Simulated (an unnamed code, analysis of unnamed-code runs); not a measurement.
## V_H in MgH2 (P4_2/mnm), charge 0

Wanted: the geometry of V_H at charge 0 in MgH2 (P4_2/mnm), and the states that it brings. We take a cell of 72 host atoms with 1 H taken out.

Calculated with the unnamed code; plane-wave PAW DFT, PBE; relaxation and single points of a defect supercell.

## 1. Set-up

The cell holds 71 atoms: 24 Mg and 47 H. Cell: a = 9.032 Å, b = 9.032 Å, c = 9.039 Å, α = 90.0°, β = 90.0°, γ = 90.0°. It derives from MgH2 (space group P4_2/mnm). Nearest the centre at fractional (0.402, 0.598, 0.500): Mg25 at 1.94 Å, Mg67 at 1.96 Å, Mg61 at 1.96 Å, H47 at 2.50 Å, H70 at 2.76 Å, H64 at 2.76 Å, H9 at 2.76 Å, H15 at 2.76 Å.

Structure file:

```xyz
71
Lattice="9.0325 0.0000 0.0000 0.0000 9.0325 0.0000 0.0000 0.0000 9.0391" Properties=species:S:1:pos:R:3 pbc="T T T"
Mg    2.2581    2.2581    1.5065
Mg    0.0000    0.0000    0.0000
H     3.1418    3.1418    0.0000
H     3.6326    0.8836    1.5065
H     1.3745    1.3745    0.0000
H     0.8836    3.6326    1.5065
Mg    2.2581    2.2581    4.5196
Mg    0.0000    0.0000    3.0130
H     3.1418    3.1418    3.0130
H     3.6326    0.8836    4.5196
H     1.3745    1.3745    3.0130
H     0.8836    3.6326    4.5196
Mg    2.2581    2.2581    7.5326
Mg    0.0000    0.0000    6.0261
H     3.1418    3.1418    6.0261
H     3.6326    0.8836    7.5326
H     1.3745    1.3745    6.0261
H     0.8836    3.6326    7.5326
Mg    2.2581    6.7744    1.5065
Mg    0.0000    4.5162    0.0000
H     3.1418    7.6580    0.0000
H     3.6326    5.3999    1.5065
H     1.3745    5.8907    0.0000
H     0.8836    8.1489    1.5065
Mg    2.2581    6.7744    4.5196
Mg    0.0000    4.5162    3.0130
H     3.1418    7.6580    3.0130
H     1.3745    5.8907    3.0130
H     0.8836    8.1489    4.5196
Mg    2.2581    6.7744    7.5326
Mg    0.0000    4.5162    6.0261
H     3.1418    7.6580    6.0261
H     3.6326    5.3999    7.5326
H     1.3745    5.8907    6.0261
H     0.8836    8.1489    7.5326
Mg    6.7744    2.2581    1.5065
Mg    4.5162    0.0000    0.0000
H     7.6580    3.1418    0.0000
H     8.1489    0.8836    1.5065
H     5.8907    1.3745    0.0000
H     5.3999    3.6326    1.5065
Mg    6.7744    2.2581    4.5196
Mg    4.5162    0.0000    3.0130
H     7.6580    3.1418    3.0130
H     8.1489    0.8836    4.5196
H     5.8907    1.3745    3.0130
H     5.3999    3.6326    4.5196
Mg    6.7744    2.2581    7.5326
Mg    4.5162    0.0000    6.0261
H     7.6580    3.1418    6.0261
H     8.1489    0.8836    7.5326
H     5.8907    1.3745    6.0261
H     5.3999    3.6326    7.5326
Mg    6.7744    6.7744    1.5065
Mg    4.5162    4.5162    0.0000
H     7.6580    7.6580    0.0000
H     8.1489    5.3999    1.5065
H     5.8907    5.8907    0.0000
H     5.3999    8.1489    1.5065
Mg    6.7744    6.7744    4.5196
Mg    4.5162    4.5162    3.0130
H     7.6580    7.6580    3.0130
H     8.1489    5.3999    4.5196
H     5.8907    5.8907    3.0130
H     5.3999    8.1489    4.5196
Mg    6.7744    6.7744    7.5326
Mg    4.5162    4.5162    6.0261
H     7.6580    7.6580    6.0261
H     8.1489    5.3999    7.5326
H     5.8907    5.8907    6.0261
H     5.3999    8.1489    7.5326
```

The host's dielectric constants go in as inputs: (4.16, 4.16, 4.21) for the electrons alone, (11.89, 11.89, 8.50) with the ions, from a response run on this crystal (DFPT, PBEsol) at that run's own cell.

The cell's shortest repeat is 9.0 Å.

The run is spin-polarised, with the moment locked to 1 μB.

## 2. Geometry, PBE

Random displacements of about 0.05 Å break the site symmetry at the start, so that the relaxation can reach a distorted minimum if there is one. Forces are taken at the zone centre alone. The electron count is odd, so at least one spin is unpaired; this run locks the moment at 1 μB.

q0_M1.relax_smeared/input.yaml reads:

```yaml
crystal:
  lattice:
    - [4.51624632, 0.0, 0.0]
    - [0.0, 4.51624632, 0.0]
    - [0.0, 0.0, 3.01304723]
  atoms:
    - { symbol: Mg, position: [0.5, 0.5, 0.5] }
    - { symbol: Mg, position: [0.0, 0.0, 0.0] }
    - { symbol: H, position: [0.69565655, 0.69565655, 0.0] }
    - { symbol: H, position: [0.80434345, 0.19565655, 0.5] }
    - { symbol: H, position: [0.30434345, 0.30434345, 0.0] }
    - { symbol: H, position: [0.19565655, 0.80434345, 0.5] }
  supercell: [2, 2, 3]
  defects: [{ vacancy: 27 }]
basis:
  ecutwfc: 420
  xc_grid: 2
hamiltonian:
  xc: pbe
kpoints:
  mp_grid: { grid: [1, 1, 1] }
magnetization:
  spin_polarized: true
  initial_magnetization: 1
  spin_locking: { lock_magnetization: hard }
scf:
  occupations: { method: fermi_dirac, width: 0.01 }
  max_iter: 60
output:
  forces: true
  charged_corrections: { epsilon: [4.16, 4.16, 4.21], static_epsilon: [11.89, 11.89, 8.5] }
relax:
  f_tol: 0.01
  max_steps: 80
  random_displacement: { amplitude: 0.05, seed: 7 }
checkpoint:
  write: "../q0_M1.relax_smeared.run"
  compress: false
  write_wavefunctions: true
  write_every: 100000
```

Launch:

```
$ dft run input.yaml --threads 4 --pin off --max-ram 7536MiB --backend cpu --events-out ev --progress --plain --runs-dir out
```

Numbers of over 12 decimals in the logs are rounded to 6 here.

Output:

```text
[... repeated set-up lines and file paths are left out, and long positions are rounded to six places ...]
Engine: dft, aarch64-unknown-linux-gnu
Pseudopotentials: kind: paw
Pseudopotential: Mg, paw, valence charge 10, recommended cutoff 420 eV (normal), Mg.paw
Pseudopotential: H, paw, valence charge 1, recommended cutoff 420 eV (normal), H.paw
Functional definition: PBE
  parameter kappa = 0.804
  parameter beta = 0.066725
  exchange = pbe_x(kappa = kappa, mu = beta*pi^2/3)
  correlation = pbe_c(beta = beta)
Crystal: 71 atoms, lattice volume = 737.467 Å³
Basis set: ecut = 420 eV, 14371 PW (Γ), exchange–correlation on 128×128×128 points (8 copies of the dense FFT grid, shifted against one another)
Bands: 215, of which v1, the nominal top of the filled ones, is band 144 counted from 1 (143 counted from 0)
Symmetry: 1 space group operations
k-points: 1
Non-local potential: Mg, projectors of the file, l = 0: 3, l = 1: 2, l = 2: 1
Non-local potential: H, projectors of the file, l = 0: 2, l = 1: 1
PAW form: soft (Blöchl's): semilocal exchange-correlation on the pseudo side does not see the compensation charge
PAW one-centre angular grid: Mg, 110 points (default); XC on 64 Gauss nodes
PAW one-centre angular grid: H, 110 points (default); XC on 64 Gauss nodes
Initial density: superposition of atomic densities (chi_scale 0.1, normalization cell, long waves kept (reshape's long-wave potential 0.02 eV rms))
Starting moments: Σ|m| = 1 μB on 71 of 71 sites
Initial wavefunctions: pseudopotential atomic-orbital guess
Functional: x = pbe(κ = 0.804, μ = 0.219515), c = pbe(β = 0.066725)
SCF iter   1: F=—  HF=-46943.204270 eV  |F-HF|=—  |Δ(HF+E_count)|=         —  Δρ=4.19e-2 (↑4.17e-2 ↓4.19e-2)  dr2=4.62e1  dr2_m=5.10e-2  M=1.000 μB ∫|m|=1.026 μB  β_m=0.30  ethr=3.10e-3  ⟨swp⟩=6.0  Hψ=1922  notcnv=0  defer=30
preconditioner: auto → Resta (q_TF=auto, 2.331 Å⁻¹)  ε∞=2.6  [insulator: Δε(μ)=1.442 eV  Ē_g=10.476 eV  σ=0.010 eV  W_gap=1.00  n_scr=170 (ndim 8)  ℏωp=13.3 eV  f_vac=0.000  D(μ)=0.00/eV (n_scr^D=0)  ε∞_Penn≈2.6]
spin=Collinear: Resta preconditioning applied to the charge; magnetization (m = ρ↑ − ρ↓) channel mixes plain (no charge-response kernel on spin).
SCF iter   2: F=—  HF=-46934.742120 eV  |F-HF|=—  |Δ(HF+E_count)|=    8.46e0  Δρ=2.85e-2 (↑2.82e-2 ↓2.85e-2)  dr2=2.23e1  dr2_m=3.09e-2  M=1.000 μB ∫|m|=1.026 μB  β_m=0.64  ethr=3.10e-3  ⟨swp⟩=2.0  Hψ=547  notcnv=0  defer=129
SCF iter   3: F=—  HF=-46927.398735 eV  |F-HF|=—  |Δ(HF+E_count)|=    7.34e0  Δρ=2.86e-3 (↑2.86e-3 ↓2.78e-3)  dr2=1.04e-1  dr2_m=5.73e-4  M=1.000 μB ∫|m|=1.059 μB  β_m=0.75  ethr=3.10e-3  ⟨swp⟩=4.5  Hψ=514  notcnv=0  defer=131
SCF iter   4: F=—  HF=-46927.497205 eV  |F-HF|=—  |Δ(HF+E_count)|=   9.85e-2  Δρ=7.30e-4 (↑7.30e-4 ↓7.14e-4)  dr2=8.49e-3  dr2_m=2.62e-5  M=1.000 μB ∫|m|=1.064 μB  β_m=0.82  ethr=3.62e-5  ⟨swp⟩=2.0  Hψ=615  notcnv=0  defer=131
SCF iter   5: F=—  HF=-46927.508599 eV  |F-HF|=—  |Δ(HF+E_count)|=   1.14e-2  Δρ=8.22e-5 (↑8.06e-5 ↓8.22e-5)  dr2=2.20e-4  dr2_m=5.90e-7  M=1.000 μB ∫|m|=1.066 μB  β_m=0.86  ethr=2.96e-6  ⟨swp⟩=3.0  Hψ=566  notcnv=0  defer=131
SCF iter   6: F=—  HF=-46927.509369 eV  |F-HF|=—  |Δ(HF+E_count)|=   7.70e-4  Δρ=2.69e-5 (↑2.59e-5 ↓2.69e-5)  dr2=2.78e-5  dr2_m=1.66e-7  M=1.000 μB ∫|m|=1.066 μB  β_m=0.93  ethr=7.67e-8  ⟨swp⟩=2.0  Hψ=546  notcnv=0  defer=131
SCF iter   7: F=-46927.509404 eV  HF=-46927.509404 eV  |F-HF|=3.31e-9  |Δ(HF+E_count)|=   3.46e-5  Δρ=5.24e-6 (↑5.23e-6 ↓5.24e-6)  dr2=9.23e-7  dr2_m=2.32e-9  M=1.000 μB ∫|m|=1.066 μB  ethr=8.71e-10  ⟨swp⟩=2.5  Hψ=1121  notcnv=0
SCF 1 converged in 7 iterations: F = -46927.509404 eV  dr2 = 9.23e-7
  greatest PAW one-centre occupation: 1.000 electrons in one spin orbital (limit 2), on the Mg atom at site 12 (counted from 0), in its partial waves of l = 0
relax step   1: F+E_penalty+E_count = -46927.50940358 eV  Δ(F+E_penalty+E_count) = +0.000e0 eV  max|allowed force component| = 5.802e-1 eV/Å  Δτ_max = 0.0000 Å  (7 SCF iters, dr2 threshold 2.50e-6 eV, accepted)
[... the SCF cycles and remarks between the steps are left out from here to the last step ...]
relax step   2: F+E_penalty+E_count = -46927.63927584 eV  Δ(F+E_penalty+E_count) = -1.299e-1 eV  max|allowed force component| = 4.501e-1 eV/Å  Δτ_max = 0.1421 Å  (5 SCF iters, dr2 threshold 2.10e-5 eV, accepted)
relax step   3: F+E_penalty+E_count = -46927.94551098 eV  Δ(F+E_penalty+E_count) = -3.062e-1 eV  max|allowed force component| = 1.850e-2 eV/Å  Δτ_max = 0.0909 Å  (5 SCF iters, dr2 threshold 1.27e-5 eV, accepted)
relax step   4: F+E_penalty+E_count = -46927.94551152 eV  Δ(F+E_penalty+E_count) = -5.390e-7 eV  max|allowed force component| = 1.883e-2 eV/Å  Δτ_max = 0.0000 Å  (3 SCF iters, accepted)
SCF iter   1: F=—  HF=-46927.946647 eV  |F-HF|=—  |Δ(HF+E_count)|=         —  Δρ=3.02e-4 (↑3.02e-4 ↓2.98e-4)  dr2=1.99e-3  dr2_m=2.21e-6  M=1.000 μB ∫|m|=1.066 μB  β_m=0.30  ethr=7.96e-6  ⟨swp⟩=5.5  Hψ=1022  notcnv=0  defer=127
SCF iter   2: F=—  HF=-46927.946441 eV  |F-HF|=—  |Δ(HF+E_count)|=   2.06e-4  Δρ=2.16e-4 (↑2.16e-4 ↓2.14e-4)  dr2=1.03e-3  dr2_m=1.22e-6  M=1.000 μB ∫|m|=1.066 μB  β_m=0.65  ethr=6.92e-7  ⟨swp⟩=1.0  Hψ=496  notcnv=0  defer=127
SCF iter   3: F=—  HF=-46927.946246 eV  |F-HF|=—  |Δ(HF+E_count)|=   1.96e-4  Δρ=1.27e-5 (↑1.27e-5 ↓1.19e-5)  dr2=4.67e-6  dr2_m=3.08e-8  M=1.000 μB ∫|m|=1.066 μB  β_m=0.82  ethr=3.60e-7  ⟨swp⟩=2.0  Hψ=399  notcnv=0  defer=127
SCF iter   4: F=—  HF=-46927.946658 eV  |F-HF|=—  |Δ(HF+E_count)|=   4.12e-4  Δρ=3.45e-6 (↑3.38e-6 ↓3.45e-6)  dr2=3.53e-7  dr2_m=9.69e-10  M=1.000 μB ∫|m|=1.066 μB  β_m=0.91  ethr=1.63e-9  ⟨swp⟩=2.0  Hψ=522  notcnv=0  defer=127
SCF iter   5: F=-46927.946658 eV  HF=-46927.946658 eV  |F-HF|=6.69e-9  |Δ(HF+E_count)|=   1.90e-7  Δρ=5.27e-7 (↑4.88e-7 ↓5.27e-7)  dr2=6.89e-9  dr2_m=1.09e-10  M=1.000 μB ∫|m|=1.066 μB  ethr=3.48e-11  ⟨swp⟩=3.0  Hψ=1012  notcnv=0
SCF 5 converged in 5 iterations: F = -46927.946658 eV  dr2 = 6.89e-9
relax step   5: F+E_penalty+E_count = -46927.94665825 eV  Δ(F+E_penalty+E_count) = -1.147e-3 eV  max|allowed force component| = 2.432e-3 eV/Å  Δτ_max = 0.0092 Å  (5 SCF iters, accepted)
NSCF: frozen V_eff on 1 k-points
the band table was solved once a step of the walk had ended and its energy, with any forces and stress, was formed, with the checks that follow a solve (1956 applications of the Hamiltonian). They found nothing against the state; [...]
SCF converged after 5 iterations
Magnetization: 1.0000 μB (144.0000 up, 143.0000 down)
Absolute magnetization: 1.0653 μB (∫|ρ↑−ρ↓|, with the PAW one-centre terms)
Spin contamination: 0.0022 ħ² per cell (⟨S²⟩ above its minimum at these occupations)
Per-site moments (μB) at R_I (Å): [(0.000933571, 0.802343), (0.000395893, 0.801301), (0.00205691, 0.804407), [... 68 left out ...]
Free energy (F): -46927.946658 eV
Harris-Foulkes:  -46927.946658 eV  (|F-HF|=6.69e-9)
Internal energy: -46927.946658 eV  (E = F + TS)
E sigma→0 (E₀):  -46927.946658 eV
Fermi energy:    4.752534 (↑ 5.339198, ↓ 3.396659) eV
--- Per-component energies (eV) ---
  E_band       = -9029.791342
  E_kinetic    = 2485.111184
  E_local      = -41458.397134  (includes V_loc(G=0)·N_el)
  E_nonlocal   = 2350.156376
  E_hartree    = 14876.210709
  E_xc         = -1132.110098
  E_vxc        = -1461.015099  (∫ρ·V_xc dr)
  E_paw        = -7039.537405  (= ΣΔE_a)
  E_vpaw       = -698.005275  (= ΣTr[D̂ρ^β])
  E_aug_tail   = -0.062194  (compensation charges beyond the density's cutoff)
  E_ewald      = -17009.318096
  E_smearing   = -0.000000  (= −TS)
  E_closure    = 0.000000  (closes the sum)
  Σ components = -46927.946658   (vs F -46927.946658, Δ=0.00e0)
--- Forces (eV/Å), atoms counted from 1 ---
  atom   1  Mg     0.00087745     0.00058665     0.00068150
  atom   2  Mg     0.00013100     0.00002756     0.00028782
  [... 12 atoms left out ...]
  atom  15  H     -0.00026449    -0.00188230     0.00097042
  [... 9 atoms left out ...]
  atom  25  Mg     0.00229743    -0.00243204    -0.00039396
  [... 1 atom left out ...]
  atom  27  H     -0.00003482     0.00110635    -0.00083019
  atom  28  H     -0.00131356    -0.00001797    -0.00078220
  [... 3 atoms left out ...]
  atom  32  H     -0.00051631     0.00115473     0.00032079
  [... 1 atom left out ...]
  atom  34  H     -0.00079910     0.00048200     0.00039813
  [... 12 atoms left out ...]
  atom  47  H      0.00186119    -0.00221089     0.00019258
  [... 13 atoms left out ...]
  atom  61  Mg    -0.00132063     0.00153529     0.00237066
  [... 2 atoms left out ...]
  atom  64  H      0.00163155     0.00045155    -0.00047587
  [... 2 atoms left out ...]
  atom  67  Mg    -0.00118213     0.00075234    -0.00234195
  [... 4 atoms left out ...]
  max |Σ_I F_I| component: 8.59e-6 eV/Å
--- Band table (eV) ---
  k-point 0 ↑: bands = ["-71.8870", "-71.8519", "-71.8509", "-71.8110", [... 207 left out ...] "13.5366", "13.5397", "13.6537", "13.8397"]
  k-point 0 ↓: bands = ["-71.8673", "-71.8314", "-71.8305", "-71.8078", [... 207 left out ...] "13.5597", "13.5877", "13.7010", "13.8661"]
--- Relaxed structure (5 steps of the walk, 5 accepted, 0 SCFs on fresh bases) ---
  F+E_penalty+E_count = -46927.94665825 eV   max|allowed force component| = 2.432e-3 eV/Å
  atoms:
    - { symbol: Mg, position: [0.249751, 0.249080, 0.166510] }
    - { symbol: Mg, position: [0.000821, -0.000990, -5.750074297066836e-5] }
    [... 12 atoms left out ...]
    - { symbol: H, position: [0.347001, 0.348223, 0.667057] }
    [... 9 atoms left out ...]
    - { symbol: Mg, position: [0.250098, 0.749746, 0.499967] }
    [... 1 atom left out ...]
    - { symbol: H, position: [0.348852, 0.846374, 0.333751] }
    - { symbol: H, position: [0.153487, 0.650995, 0.333744] }
    [... 3 atoms left out ...]
    - { symbol: H, position: [0.348883, 0.846359, 0.666180] }
    [... 1 atom left out ...]
    - { symbol: H, position: [0.153433, 0.651021, 0.666191] }
    [... 12 atoms left out ...]
    - { symbol: H, position: [0.596414, 0.403488, 0.499941] }
    [... 13 atoms left out ...]
    - { symbol: Mg, position: [0.500771, 0.499085, 0.331400] }
    [... 2 atoms left out ...]
    - { symbol: H, position: [0.651627, 0.652843, 0.332813] }
    [... 2 atoms left out ...]
    - { symbol: Mg, position: [0.500735, 0.499127, 0.668450] }
    [... 4 atoms left out ...]
```

Wall time 32 s (4 threads of Arm Neoverse V1, shared host); peak memory 1.2 GiB; 1.9 min of CPU time.

Relaxation path:

| step | energy less that of the first step (eV) | largest force component (eV/Å) |
| --- | --- | --- |
| 1 | 0.0000 | 0.5802 |
| 2 | -0.1299 | 0.4501 |
| 3 | -0.4361 | 0.0185 |
| 4 | -0.4361 | 0.0188 |
| 5 | -0.4373 | 0.0024 |

The atoms that moved most (Å, from the sites as typed, ahead of the random displacement, the mean shift of all atoms taken out):

| atom | dx | dy | dz | length |
| --- | --- | --- | --- | --- |
| H47 | -0.015 | 0.016 | 0.000 | 0.022 |
| Mg61 | 0.005 | -0.004 | -0.017 | 0.018 |
| Mg67 | 0.004 | -0.004 | 0.017 | 0.018 |
| H65 | 0.005 | 0.016 | 0.000 | 0.016 |
| H12 | -0.015 | -0.004 | 0.000 | 0.016 |
| Mg7 | -0.001 | 0.013 | 0.000 | 0.013 |
| Mg60 | -0.013 | 0.001 | 0.000 | 0.013 |
| H64 | -0.007 | 0.010 | -0.004 | 0.013 |

The largest force component ends at 0.0024 eV/Å, within the tolerance of 0.01 eV/Å. The energy fell by 0.44 eV, counted from the randomly displaced start.

The atoms nearest to the centre after the run:

| atom | distance (Å) |
| --- | --- |
| Mg25 | 1.942 |
| Mg67 | 1.976 |
| Mg61 | 1.978 |
| H47 | 2.482 |
| H32 | 2.744 |
| H27 | 2.744 |
| H28 | 2.745 |
| H34 | 2.745 |
| H70 | 2.758 |
| H64 | 2.758 |
| H15 | 2.759 |
| H9 | 2.759 |

[end of part 1 of 2]

[Logs are printed without paths, hosts, clocks, repeated set-up lines and the standing remarks that a program may print on its own settings, such as how far it seeks lower states.]

[Hosts, paths, dates, database ids (printed as entryN), source tags and the programs' standing remarks are cut or masked in the printed files.]

[A defect's name tells the site on which it was built; relaxed atoms can leave that site.]

[For some hosts the program warned that the k-mesh of the response run may be too coarse for force constants and the static dielectric constant; such warnings are not shown here.]
